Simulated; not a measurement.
# EuH2O2 (model structure): what the settings do to the optical spectrum, part 2 of 2

Settings are changed, step by step, from a base run on EuH2O2 (model structure). The cell was made here by substitution or stacking, whether or not such a phase is known.

DFT, PBE+U, plane-wave PAW, default files, scalar-relativistic, independent-particle optical response without local fields.

So far. Step 4 (Sum at the mesh points, 11×11×1): The static polarisability stays at 0.901 Å and the least direct gap stays at 1.24 eV, in 52 % of the base run's time. Step 5 (Scissors of 0.8 eV): The static polarisability goes from 0.901 to 0.814 Å, the least direct gap goes from 1.24 to 2.04 eV and the onset goes from 3.56 to 4.34 eV, at about the same cost.

## Step 7: Functional r2SCAN

The geometry of step 3 again, with the functional and the cutoff changed.

One rung up from the GGA: a meta-GGA.

This step: DFT, r2SCAN+U, plane-wave PAW, default files, scalar-relativistic, independent-particle optical response without local fields.

The input, input.yaml:

```yaml
crystal:
  lattice:
    - [3.9179499025, -0.0256604847, 0.0]
    - [1.9817808474, 3.3798719756, 0.0]
    - [0.0, 0.0, 19.32]
  atoms:
    - { symbol: Eu, position: [0.2950841192, 0.3663392408, 0.5], spin: 7.0 }
    - { symbol: O, position: [-0.0382292852, 0.0330241293, 0.5616836109] }
    - { symbol: O, position: [0.6283992307, 0.6996526452, 0.4383163891] }
    - { symbol: H, position: [0.9617582648, 0.0330377895, 0.6117866296] }
    - { symbol: H, position: [0.6283855705, 0.6996650952, 0.3882133704] }
magnetization:
  spin_polarized: true
kpoints:
  mp_grid: { grid: [8, 8, 1] }
scf:
  occupations: { method: gaussian, width: 0.02 }
hamiltonian:
  xc: r2scan
  pseudopotentials: { kind: paw }
  hubbard: [{ species: Eu, l: f, u_eff: 6 }]
output:
  optics:
    e_range: [0, 12]
    de: 0.05
    sigma: 0.1
    nscf_kmesh: { grid: [12, 12, 1] }
    bands: { spectra_wanted_up_to: 12 }
```

Total energies of two functionals don't compare. The cutoff isn't typed and follows the default for these files.

On the command line:

```bash
$ dft run input.yaml --threads 4 --pin off --max-ram 8192MiB --backend cpu --events-out ev --progress --plain --runs-dir out
```

Numbers of over 12 decimals in the logs are rounded to 6 here.

Log:

```text
[...]
Crystal: 5 atoms, lattice volume = 256.821 Å³
Basis set: ecut = 500 eV, 6473 PW (Γ), exchange–correlation on 120×120×576 points (64 copies of the dense FFT grid, shifted against one another)
Bands: 24, of which v1, the nominal top of the filled ones, is band 16 counted from 1 (15 counted from 0)
[...]
k-points: 21 of 64 (time reversal used)
[...]
SCF 1 converged in 21 iterations: F = -9953.212747 eV  dr2 = 3.10e-14
[...]
SCF converged after 21 iterations
Magnetization: 7.0000 μB (19.0000 up, 12.0000 down)
[...]
Free energy (F): -9953.212747 eV
[...]
Fermi energy:    0.339859 eV
[...]
(head of the table of spectra)
# eps_inf(xx yy zz) = 1.505741 1.505784 1.462204
# eps_inf_bands = all
# eps_inf_summed_bands(xx yy zz) = 1.456116 1.456157 1.422159
# eps_inf_completed(xx yy zz) = 1.505741 1.505784 1.462204
# k_sum = mesh_cells
# eps2_relative_error = 0.0013
# eps_inf_relative_error = 0.0051
# f_sum_n_eff(xx yy zz) = 14.408786 14.408869 16.738612 of n_electrons = 31.000000
# f_sum_n_eff_momentum_only(xx yy zz) = 16.271193 16.270243 18.378391
# n_bands = 60
# n_bands_set_by = photon_energy
# valid_up_to_ev = 16.651537
# evaluated_top_ev = 59.650000
# all_electron_strengths = true
# band_completion = completed
# lanczos_steps = 10
# wanted_up_to_ev = 12.000000
# change_inside_cells = 0.0004 (estimated)
```

Elapsed: 98 s, on 4 threads of Intel Xeon 6975P-C (Granite Rapids), shared host; peak memory 2.9 GiB; 6.4 min of CPU time.

Numbers from this step:

* absolute magnetization: 7.135 μB
* site moments: 6.809, -0.01522, -0.01522, 2.81e-4, 2.81e-4 μB
* static polarisability along x: 0.7775 Å
* onset (0.5 % absorbance, or the direct gap if higher): 3.953 eV
* strongest absorbance peak: 11.85 eV
* peak absorbance: 7.845 %
* least direct gap on the mesh: 1.774 eV
* bands summed: 60
* spectra valid up to: 16.65 eV
* program's estimate of the k-sum error in Im epsilon: 0.13 %
* electrons in the f-sum: 14.41

The absorbance of the free sheet has structure finer than the step of the table below, so its rows give means over 0.5 eV, whole bins alone (the curve runs from 0 to 12 eV). Peaks (eV: height): base run 4.20: 2.55, 7.95: 5.70, 11.25: 9.10, 11.70: 7.75; functional r2SCAN 4.75: 2.49, 8.55: 5.74, 11.85: 7.85.

The runs together. Table of absorbance of the free sheet by photon energy; means over each step:

| photon energy (eV) | base run (%) | functional r2SCAN (%) |
| --- | --- | --- |
| 0.5 | 0 | 0 |
| 1.0 | 0.00930 | 0 |
| 1.5 | 0.0781 | 0.00382 |
| 2.0 | 0.0697 | 0.0649 |
| 2.5 | 0.0996 | 0.0545 |
| 3.0 | 0.114 | 0.0924 |
| 3.5 | 0.417 | 0.111 |
| 4.0 | 2.01 | 0.585 |
| 4.5 | 2.19 | 1.73 |
| 5.0 | 1.85 | 2.14 |
| 5.5 | 1.64 | 1.81 |
| 6.0 | 1.51 | 1.53 |
| 6.5 | 2.28 | 1.60 |
| 7.0 | 3.63 | 2.18 |
| 7.5 | 4.25 | 3.35 |
| 8.0 | 5.27 | 4.21 |
| 8.5 | 3.79 | 5.33 |
| 9.0 | 3.27 | 4.07 |
| 9.5 | 3.72 | 3.21 |
| 10.0 | 4.92 | 3.35 |
| 10.5 | 5.85 | 3.97 |
| 11.0 | 7.81 | 5.04 |
| 11.5 | 7.44 | 6.26 |

The static polarisability goes from 0.901 to 0.778 Å, the least direct gap goes from 1.24 to 1.77 eV and the onset goes from 3.56 to 3.95 eV, at 1.9 times the base run's time.

## Step 8: Coarser mesh, 8×8×1

The spectrum is a sum over the zone, so the mesh is the first thing to converge.

This step: DFT, PBE+U, plane-wave PAW, default files, scalar-relativistic, independent-particle optical response without local fields.

input.yaml: that of step 7 with these lines changed.

```diff
@@ -18,3 +18,3 @@
 hamiltonian:
-  xc: r2scan
+  xc: pbe
   pseudopotentials: { kind: paw }
@@ -26,3 +26,3 @@
     sigma: 0.1
-    nscf_kmesh: { grid: [12, 12, 1] }
+    nscf_kmesh: { grid: [8, 8, 1] }
     bands: { spectra_wanted_up_to: 12 }
```

Log:

```text
[...]
Crystal: 5 atoms, lattice volume = 256.821 Å³
Basis set: ecut = 420 eV, 5081 PW (Γ)
Bands: 29, of which v1, the nominal top of the filled ones, is band 16 counted from 1 (15 counted from 0)
[...]
k-points: 21 of 64 (time reversal used)
[...]
SCF 1 converged in 9 iterations: F = -9936.747230 eV  dr2 = 5.66e-13
[...]
SCF converged after 16 iterations (7 of them in the search for the orbital order of the open f shells)
Magnetization: 7.0000 μB (19.0000 up, 12.0000 down)
[...]
Free energy (F): -9936.747230 eV
[...]
Fermi energy:    0.279088 eV
[...]
(head of the table of spectra)
# eps_inf(xx yy zz) = 1.585955 1.586082 1.521339
# eps_inf_bands = all
# eps_inf_summed_bands(xx yy zz) = 1.538656 1.538779 1.483165
# eps_inf_completed(xx yy zz) = 1.585955 1.586082 1.521339
# k_sum = mesh_cells
# eps2_relative_error = 0.0014
# eps_inf_relative_error = 0.0047
# f_sum_n_eff(xx yy zz) = 14.230316 14.230726 16.369429 of n_electrons = 31.000000
# f_sum_n_eff_momentum_only(xx yy zz) = 17.438136 17.438281 19.548877
# n_bands = 61
# n_bands_set_by = photon_energy
# valid_up_to_ev = 16.499478
# evaluated_top_ev = 57.950000
# all_electron_strengths = true
# band_completion = completed
# lanczos_steps = 10
# wanted_up_to_ev = 12.000000
# change_inside_cells = 0.0007 (estimated)
```

Wall time 35 s (4 threads); peak memory 1.7 GiB; 2.2 min of CPU time.

Numbers from this step:

* absolute magnetization: 7.099 μB
* site moments: 6.769, -0.01095, -0.01095, 3.14e-4, 3.14e-4 μB
* static polarisability along x: 0.9009 Å
* onset (0.5 % absorbance, or the direct gap if higher): 3.565 eV
* strongest absorbance peak: 11.23 eV
* peak absorbance: 9.132 %
* least direct gap on the mesh: 1.236 eV
* bands summed: 61
* spectra valid up to: 16.50 eV
* program's estimate of the k-sum error in Im epsilon: 0.14 %
* electrons in the f-sum: 14.23

The absorbance of the free sheet has structure finer than the step of the table below, so its rows give means over 0.25 eV, whole bins alone (the curve runs from 0 to 12 eV). Peaks (eV: height): base run 4.200: 2.55, 7.950: 5.70, 11.250: 9.10, 11.700: 7.75; coarser mesh, 8×8×1 4.200: 2.56, 7.950: 5.70, 11.250: 9.09, 11.700: 7.75.

The runs together. The absorbance of the free sheet by photon energy; means over each step:

```csv
photon energy (eV),base run (%),"coarser mesh, 8×8×1 (%)"
0.75,0,0
1.00,0.00132,0.00133
1.25,0.0646,0.0646
1.50,0.0800,0.0799
1.75,0.0564,0.0564
2.00,0.0686,0.0685
2.25,0.0907,0.0907
2.50,0.0993,0.0993
2.75,0.109,0.109
3.00,0.112,0.112
3.25,0.126,0.126
3.50,0.349,0.349
3.75,1.01,1.01
4.00,2.18,2.18
4.25,2.49,2.49
4.50,2.13,2.13
4.75,1.99,2.00
5.00,1.85,1.85
5.25,1.79,1.79
5.50,1.63,1.63
5.75,1.51,1.51
6.00,1.46,1.46
6.25,1.79,1.79
6.50,2.16,2.16
6.75,2.98,2.98
7.00,3.73,3.73
7.25,4.05,4.05
7.50,4.10,4.09
7.75,4.87,4.88
8.00,5.48,5.48
8.25,4.69,4.70
8.50,3.72,3.72
8.75,3.29,3.29
9.00,3.18,3.19
9.25,3.55,3.56
9.50,3.72,3.72
9.75,4.15,4.14
10.00,5.20,5.21
10.25,5.03,5.04
10.50,6.12,6.12
10.75,6.29,6.28
11.00,7.85,7.85
11.25,8.71,8.71
11.50,6.86,6.85
11.75,7.05,7.05
```

The static polarisability stays at 0.901 Å, the least direct gap stays at 1.24 eV and the onset stays at 3.56 eV, in 68 % of the base run's time.

## Step 9: Cost and result

Missteps, static runs and runs along another axis are left out of this table.

Times are for 4 threads of Intel Xeon 6975P-C (Granite Rapids), shared host. Results by setting:

| no. | run | least direct gap on the mesh (eV) | static polarisability along x (Å) | time | memory (GiB) |
| --- | --- | --- | --- | --- | --- |
| 1 | spectrum | 1.236 | 0.9007 | 51 s | 2.2 |
| 2 | sum at the mesh points, 11×11×1 (k not converged) | 1.236 | 0.9005 | 26 s | 1.5 |
| 3 | scissors of 0.8 eV | 2.036 | 0.8137 | 48 s | 2.1 |
| 4 | functional r2SCAN | 1.774 | 0.7775 | 98 s | 2.9 |
| 5 | coarser mesh, 8×8×1 | 1.236 | 0.9009 | 35 s | 1.7 |

## Step 10: Outcome

```json
{"static polarisability along x": "0.901 Å", "onset (0.5 % absorbance, or the direct gap if higher)": "3.56 eV", "strongest absorbance peak": "11.2 eV", "peak absorbance": "9.14 %"}
```

**Reading.** The static polarisability, missteps apart, moves most in “functional r2SCAN” (-14 %) and “scissors of 0.8 eV” (-10 %). It changes by under 1 % in “sum at the mesh points, 11×11×1” and “coarser mesh, 8×8×1”. The absorbance passes 0.5 % only at 3.56 eV, 2.33 eV above the least direct gap: the lowest transitions are weak or forbidden for this polarisation, or few states take part. Across the runs of step 9 the least direct gap on the mesh runs from 1.24 eV (spectrum) to 2.04 eV (scissors of 0.8 eV), while the wall time spans a factor of 3.7. Excitons and phonon-assisted transitions are missing, and so are local fields. In the base run ε includes the program's bounded estimate of what the bands above those summed add. Spin-orbit coupling is left out although heavy atoms are present. The magnetic state comes from one start and need not be the lowest. In the base run the cell is 19.3 Å high, and the in-plane polarisability is (ε − 1) times that height over 4π; a run in another cell uses its own height.

[Logs are printed without paths, hosts, clocks, repeated set-up lines and the standing remarks that a program may print on its own settings, such as how far it seeks lower states.]

[Hosts, paths, dates, database ids (printed as entryN), source tags and the programs' standing remarks are cut or masked in the printed files.]
